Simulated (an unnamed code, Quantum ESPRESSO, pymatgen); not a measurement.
**Which functional reproduces the cell of Na2CO3 (Natrite)?**

A determination of Na2CO3 (Natrite) (doi:10.1107/S0108768103009017, 2003; from the Crystallography Open Database) has the symmetry C2/m by its coordinates and, in the standard setting, a = 8.9200 Å, b = 5.2450 Å, c = 6.0500 Å, β = 101.35°, at 295 K. Of 1 other database entry left by a screen for date, conditions and known doubts (one for each paper, copies merged, outliers from papers on other subjects dropped), 1 agrees within 0.3 % on the edges; its volume differs by -0.4 %. The calculations give a static lattice, without the thermal and zero-point expansion that the measured cell holds, so a cell somewhat smaller than measured can be the better one. How near does each level of theory come, and at what cost?

Method: plane-wave DFT, scalar-relativistic, without spin-orbit coupling; levels PBEsol, LDA and PBEsol-D4, program as each step says, in the unnamed code.

Report form: the programs' logs are mostly left out.

## 1. The structure

The structure is monoclinic, space group C2/m (No. 12). The conventional cell has a = 8.920 Å, b = 5.245 Å, c = 6.050 Å, α = 90.00°, β = 101.35°, γ = 90.00°. Na has 6 O at 2.34 to 2.36 Å nearest. Na has 6 O at 2.31 to 2.42 Å nearest. Nearest to Na lie 9 O at 2.59 to 2.95 Å and 1 C at 2.99 Å. C has 3 O at 1.26 to 1.28 Å nearest. O has 1 C at 1.26 Å and 5 Na at 2.31 to 2.95 Å nearest. Nearest to O lie 1 C at 1.28 Å and 5 Na at 2.34 to 2.67 Å. Farther neighbours and most contacts between anions are not listed.

## 2. PBEsol, the base run

The work starts with PBEsol at the base settings of this series. The cutoff is 420 eV.

File input.yaml:

```yaml
crystal:
  lattice:
    - [4.46, -2.6225, 0.0]
    - [4.46, 2.6225, 0.0]
    - [-1.1906509943, 0.0, 5.931681904]
  atoms:
    - { symbol: Na, position: [0.0, 0.0, 0.0] }
    - { symbol: Na, position: [0.0, 0.0, 0.5] }
    - { symbol: Na, position: [0.67055, 0.67055, 0.74801] }
    - { symbol: Na, position: [0.32945, 0.32945, 0.25199] }
    - { symbol: C, position: [0.66446, 0.66446, 0.24914] }
    - { symbol: C, position: [0.33554, 0.33554, 0.75086] }
    - { symbol: O, position: [0.80775, 0.39543, 0.28535] }
    - { symbol: O, position: [0.60457, 0.19225, 0.71465] }
    - { symbol: O, position: [0.19225, 0.60457, 0.71465] }
    - { symbol: O, position: [0.39543, 0.80775, 0.28535] }
    - { symbol: O, position: [0.78987, 0.78987, 0.17757] }
    - { symbol: O, position: [0.21013, 0.21013, 0.82243] }
kpoints:
  mp_grid: { grid: [6, 6, 5] }
scf:
  occupations: { method: fermi_dirac, width: 0.05 }
hamiltonian:
  xc: pbesol
  pseudopotentials: { kind: paw, paw: { folder: soft_1 }, xc_functional: pbe }
relax:
  f_tol: 0.01
  max_steps: 60
  cell: { stress_tol: 0.02 }
output:
  forces: true
  stress: true
```

Run with:

```
$ dft run input.yaml --threads 4 --pin off --max-ram 8192MiB --backend cpu --events-out ev --progress --plain --runs-dir out
```

Elapsed: 58 s, on 4 threads of Arm Neoverse V1, shared host; peak memory 0.65 GiB; 3.8 min of CPU time.

The PAW files were generated with PBE; the program regenerates their frozen core and local potential for this functional.

Step by step:

| step | energy less that of the first step (eV) | largest force component (eV/Å) | pressure (GPa) | volume (Å³) |
| --- | --- | --- | --- | --- |
| 1 | 0.0000 | 2.3226 | 5.23 | 138.76 |
| 2 | -0.1846 | 0.6736 | 1.31 | 138.51 |
| 3 | -0.2029 | 0.1962 | -0.02 | 137.98 |
| 4 | -0.1997 | 0.3705 | -0.47 | 137.64 |
| 5 | -0.2074 | 0.0423 | 0.00 | 137.58 |
| 6 | -0.2080 | 0.0126 | -0.02 | 137.47 |
| 7 | -0.2081 | 0.0129 | -0.01 | 137.46 |
| 8 | -0.2081 | 0.0051 | -0.01 | 137.44 |
| 9* | -0.2056 | 0.0050 | -0.05 | 137.44 |
| 10 | -0.2061 | 0.0021 | -0.01 | 137.26 |
| 11 | -0.2062 | 0.0025 | -0.01 | 137.23 |
| 12* | -0.2056 | 0.0024 | -0.01 | 137.23 |

Relaxation steps marked * repeat the geometry before them on a plane-wave basis chosen anew for their cell, so energy and pressure can jump there. Relaxation step 4 was tried and not accepted.

The run keeps the 4 symmetry operations that it works with, so distortions that break them were not tested.

```csv
cell as run,before,after,change
a (Å),5.174,5.151,-0.4 %
b (Å),5.174,5.151,-0.4 %
c (Å),6.050,6.024,-0.4 %
α (°),99.77,100.90,+1.1 %
β (°),99.77,100.90,+1.1 %
γ (°),60.91,61.68,+1.3 %
volume (Å³/atom),11.56,11.44,-1.1 %
```

The atoms that moved most (Å, as changes of fractional coordinates times the final cell):

```csv
atom,dx,dy,dz,length
O12,0.004,0.000,0.041,0.041
O11,-0.004,0.000,-0.041,0.041
O7,-0.007,-0.028,0.026,0.039
O10,-0.007,0.028,0.026,0.039
O9,0.007,0.028,-0.026,0.039
O8,0.007,-0.028,-0.026,0.039
Na4,0.004,0.000,0.028,0.028
Na3,-0.004,0.000,-0.028,0.028
```

Final coordinates:

```xyz
12
Lattice="4.4220 -2.6406 -0.0552 4.4220 2.6406 -0.0552 -1.2539 0.0000 5.8920" Properties=species:S:1:pos:R:3 pbc="T T T"
Na    0.0000    0.0000    0.0000
Na   -0.6269    0.0000    2.9460
Na    4.9881    0.0000    4.3057
Na    2.6020    0.0000    1.4760
C     5.5592    0.0000    1.3961
C     2.0310    0.0000    4.3856
O     4.9553   -1.1164    1.6407
O     2.6349   -1.1164    4.1410
O     2.6349    1.1164    4.1410
O     4.9553    1.1164    1.6407
O     6.7588    0.0000    0.9185
O     0.8314    0.0000    4.8632
```

Conventional cell: a = 8.8447 Å (-0.84 %), b = 5.2811 Å (+0.69 %), c = 6.0240 Å (-0.43 %), β = 102.73° (+1.38°); volume 11.436 Å³ an atom.

PBEsol: volume error -1.1 %.

## 3. LDA

The local density approximation comes next; it usually gives cells that are too small.

input.yaml, as its differences from that of step 2:

```diff
@@ -23,3 +23,3 @@
 hamiltonian:
-  xc: pbesol
+  xc: lda
   pseudopotentials: { kind: paw, paw: { folder: soft_1 }, xc_functional: pbe }
```

The job ended after 62 s (4 threads; peak memory 0.63 GiB).

Conventional cell: a = 8.6571 Å (-2.95 %), b = 5.2020 Å (-0.82 %), c = 5.8194 Å (-3.81 %), β = 103.87° (+2.52°); volume 10.601 Å³ an atom.

LDA: volume error -8.3 %, against -1.1 % for PBEsol; the edges move by 3.40 % at most.

## 4. PBEsol (QE, GBRV)

PBEsol is run once more in Quantum ESPRESSO, as an independent check.

File pw.in:

```
&control
  calculation = 'vc-relax'
  pseudo_dir = './'
  outdir = './tmp'
  disk_io = 'none'
  tstress = .true.
  tprnfor = .true.
  forc_conv_thr = 3.89e-04
  etot_conv_thr = 1.0e-4
  nstep = 60
/
&system
  ibrav = 0
  nat = 12
  ntyp = 3
  ecutwfc = 40
  ecutrho = 240
  occupations = 'smearing'
  smearing = 'fd'
  degauss = 0.00367
/
&electrons
  conv_thr = 6.0e-08
  mixing_beta = 0.4
  electron_maxstep = 120
/
&ions
/
&cell
  press_conv_thr = 0.15
/
ATOMIC_SPECIES
  Na 22.990 na_pbesol_v1.5.uspp.F.UPF
  C 12.011 c_pbesol_v1.2.uspp.F.UPF
  O 15.999 o_pbesol_v1.2.uspp.F.UPF
CELL_PARAMETERS angstrom
  4.46000000 -2.62250000 0.00000000
  4.46000000 2.62250000 0.00000000
  -1.19065099 0.00000000 5.93168190
ATOMIC_POSITIONS crystal
  Na 0.00000000 0.00000000 0.00000000
  Na 0.00000000 0.00000000 0.50000000
  Na 0.67055000 0.67055000 0.74801000
  Na 0.32945000 0.32945000 0.25199000
  C 0.66446000 0.66446000 0.24914000
  C 0.33554000 0.33554000 0.75086000
  O 0.80775000 0.39543000 0.28535000
  O 0.60457000 0.19225000 0.71465000
  O 0.19225000 0.60457000 0.71465000
  O 0.39543000 0.80775000 0.28535000
  O 0.78987000 0.78987000 0.17757000
  O 0.21013000 0.21013000 0.82243000
K_POINTS automatic
  6 6 5 0 0 0
```

Run with:

```
$ OMP_NUM_THREADS=1 mpirun -n 4 pw.x -nk 4 -in pw.in > pw.x.log
```

Conventional cell: a = 8.8638 Å (-0.63 %), b = 5.2920 Å (+0.90 %), c = 6.0431 Å (-0.11 %), β = 102.75° (+1.40°); volume 11.520 Å³ an atom.

PBEsol (QE, GBRV): volume error -0.4 %, against -1.1 % for PBEsol; the edges move by 0.32 % at most; the session doesn't test why, and the cutoff of that run wasn't checked.

## 5. PBEsol-D4

A dispersion term is added to PBEsol, to see how much it pulls the cell in. D4 scales its coefficients with the atomic charges, which D3 doesn't.

input.yaml, as its differences from that of step 3:

```diff
@@ -23,4 +23,5 @@
 hamiltonian:
-  xc: lda
+  xc: pbesol
   pseudopotentials: { kind: paw, paw: { folder: soft_1 }, xc_functional: pbe }
+  dispersion: d4
 relax:
```

Run with:

```
$ dft run input.yaml --threads 4 --pin off --max-ram 8192MiB --backend cpu --events-out ev --progress --plain --runs-dir out
```

Wall time 58 s (4 threads); peak memory 0.65 GiB; 3.8 min of CPU time.

Conventional cell: a = 8.8062 Å (-1.28 %), b = 5.2694 Å (+0.47 %), c = 5.9770 Å (-1.21 %), β = 103.08° (+1.73°); volume 11.257 Å³ an atom.

PBEsol-D4: volume error -2.7 %, against -1.1 % for PBEsol; the edges move by 0.78 % at most.

## 6. Side by side

```
              run  Δa (%)  Δb (%)  Δc (%)  ΔV (%)  largest atom shift from the start (Å)  wall time
           PBEsol   -0.84   +0.69   -0.43    -1.1                                  0.041       58 s
              LDA   -2.95   -0.82   -3.81    -8.3                                  0.073       62 s
PBEsol (QE, GBRV)   -0.63   +0.90   -0.11    -0.4                                  0.042          –
        PBEsol-D4   -1.28   +0.47   -1.21    -2.7                                  0.051       58 s
```

Shifts are changes of fractional coordinates times the final cell. The unnamed code times are on 4 threads of Arm Neoverse V1, shared host.

## 7. Summary of results

```
measured volume                            : 11.563 Å³ an atom
range over the levels shown, base settings : -8.3 to -1.1 %
a, PBEsol                                  : 8.8447 Å (measured 8.9200 Å)
b, PBEsol                                  : 5.2811 Å (measured 5.2450 Å)
c, PBEsol                                  : 6.0240 Å (measured 6.0500 Å)
```

Among the levels shown here at base settings, second runs of a level in another program or with other potentials apart, nearest the measured volume is PBEsol (-1.1 %) and furthest LDA (-8.3 %). Thermal and zero-point motion add to the measured volume, from a few tenths of a percent in stiff or open networks to a few percent in soft salts, soft metals and crystals of the lightest elements, and a static lattice lacks it, so the fair target lies somewhat below the measured value, by an amount that wasn't calculated. The other entries differ from the reference by up to 0.4 % in volume. The order among levels that lie close together is therefore not settled, and convergence was looked at for the base level at most. PBEsol adds 7.2 points of volume to LDA, and both lie below the measurement. Dispersion changes the volume by -1.6 points in PBEsol-D4. PBEsol (QE, GBRV) lands +0.7 points from the PBEsol run in the unnamed code (single edges by up to 0.3 %); the session doesn't test why, and the cutoff of that run wasn't checked. The error isn't isotropic: the best volume hides -0.8 % on a and +0.7 % on b. No denser mesh or higher cutoff was run at the base level, so convergence in that isn't shown. All levels shown miss the measured volume to the same side. That can come from the entry (sample, temperature, coordinates) or from the electronic state as well as from the functionals, and the runs don't tell which. Among the unnamed-code levels shown, wall times run from 58 s (PBEsol) to 62 s (LDA); they depend on the number of relaxation steps and on a shared host as well as on the functional. The series held 2 more runs that this account leaves out, of which 1 didn't finish. A further level at base settings is among them, so «nearest», «furthest» and the ranges hold for the levels shown alone.

[Logs are printed without paths, hosts, clocks, repeated set-up lines and the standing remarks that a program may print on its own settings, such as how far it seeks lower states.]

[Hosts, paths, dates, database ids (printed as entryN), source tags and the programs' standing remarks are cut or masked in the printed files.]

[Quantum ESPRESSO's closing line is left out.]

[This study's Quantum ESPRESSO runs used version 7.5.]
